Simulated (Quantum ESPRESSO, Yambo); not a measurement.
Related calculations, starting from CdF2 (Fm-3m).

```xyz
3
Lattice="0.0000 2.6940 2.6940 2.6940 0.0000 2.6940 2.6940 2.6940 0.0000" Properties=species:S:1:pos:R:3 pbc="T T T"
Cd    0.0000    0.0000    0.0000
F     1.3470    1.3470    1.3470
F     4.0410    4.0410    4.0410
```

The cell and positions come from the Crystallography Open Database and are kept as given unless a step says otherwise.

G0W0 on PBE (4×4×4 mesh, Godby-Needs plasmon pole) with the bands raised and the other setting held. Program: Yambo 5.3.0.

```
                             run  1000 / bands  G0W0 gap (eV)
478 bands, screening to 210.9 eV         2.092          5.469
347 bands, screening to 210.9 eV         2.882          5.445
231 bands, screening to 210.9 eV         4.329          5.405
133 bands, screening to 210.9 eV         7.519          5.346
 43 bands, screening to 210.9 eV         23.26          5.562
```

Question: Fit the values against 1000 / bands by a straight line and predict the withheld run, 74 bands, screening to 210.9 eV (1000 / bands = 13.51). How good is the prediction?

Least squares: the means are x = 8.016 and y = 5.445 eV; Σ(x − x̄)(y − ȳ) = 1.838 and Σ(x − x̄)² = 307.5, so the slope is 0.005976.

G0W0: 5.397 +0.00598 x eV, with an r.m.s. residual of 0.054 eV. It predicts 5.478 eV; the run gave 5.339 eV, a miss of −0.139 eV, 62 % of the range of the series. The form is too simple for this series: the cheapest rung is not yet where the law holds.

With all rows in place the slope between neighbours lies between -0.0299 and +0.02289, so the series is no line and its intercept is not to be trusted.

Bands and cutoff are coupled, so one setting never gives the basis limit.

Limits: not at the basis limit; d shell near the gap, gap tends to lie low; no spin-orbit coupling; coarse k mesh.

Wall times in the study that this comes from, which may hold more runs than are used here (PBE, CdF2, 3 atoms, cutoff 94 Ry), all on 8 MPI ranks of Arm Neoverse V1, shared host:

| program | run | k-mesh | bands | wall time |
| --- | --- | --- | --- | --- |
| Quantum ESPRESSO's pw.x | SCF | 6×6×6 | – | 6.1 s |
| Quantum ESPRESSO's pw.x | states at fixed density | 4×4×4 | 478 | 67 s |

Each time is that of one step. Some steps read the files of earlier runs, which need not all be listed here.

[Paths, hosts, dates, memory and timing lines, banners, echoed tables and standing remarks are left out of the program output.]

[Logs are printed without paths, hosts, clocks, repeated set-up lines and the standing remarks that a program may print on its own settings, such as how far it seeks lower states.]

[Runs of the session that timed out or met a known fault of the program may be left out.]

[Hosts, paths, dates, database ids (printed as entryN), source tags and the programs' standing remarks are cut or masked in the printed files.]

[This study's Quantum ESPRESSO runs used version 7.5.]
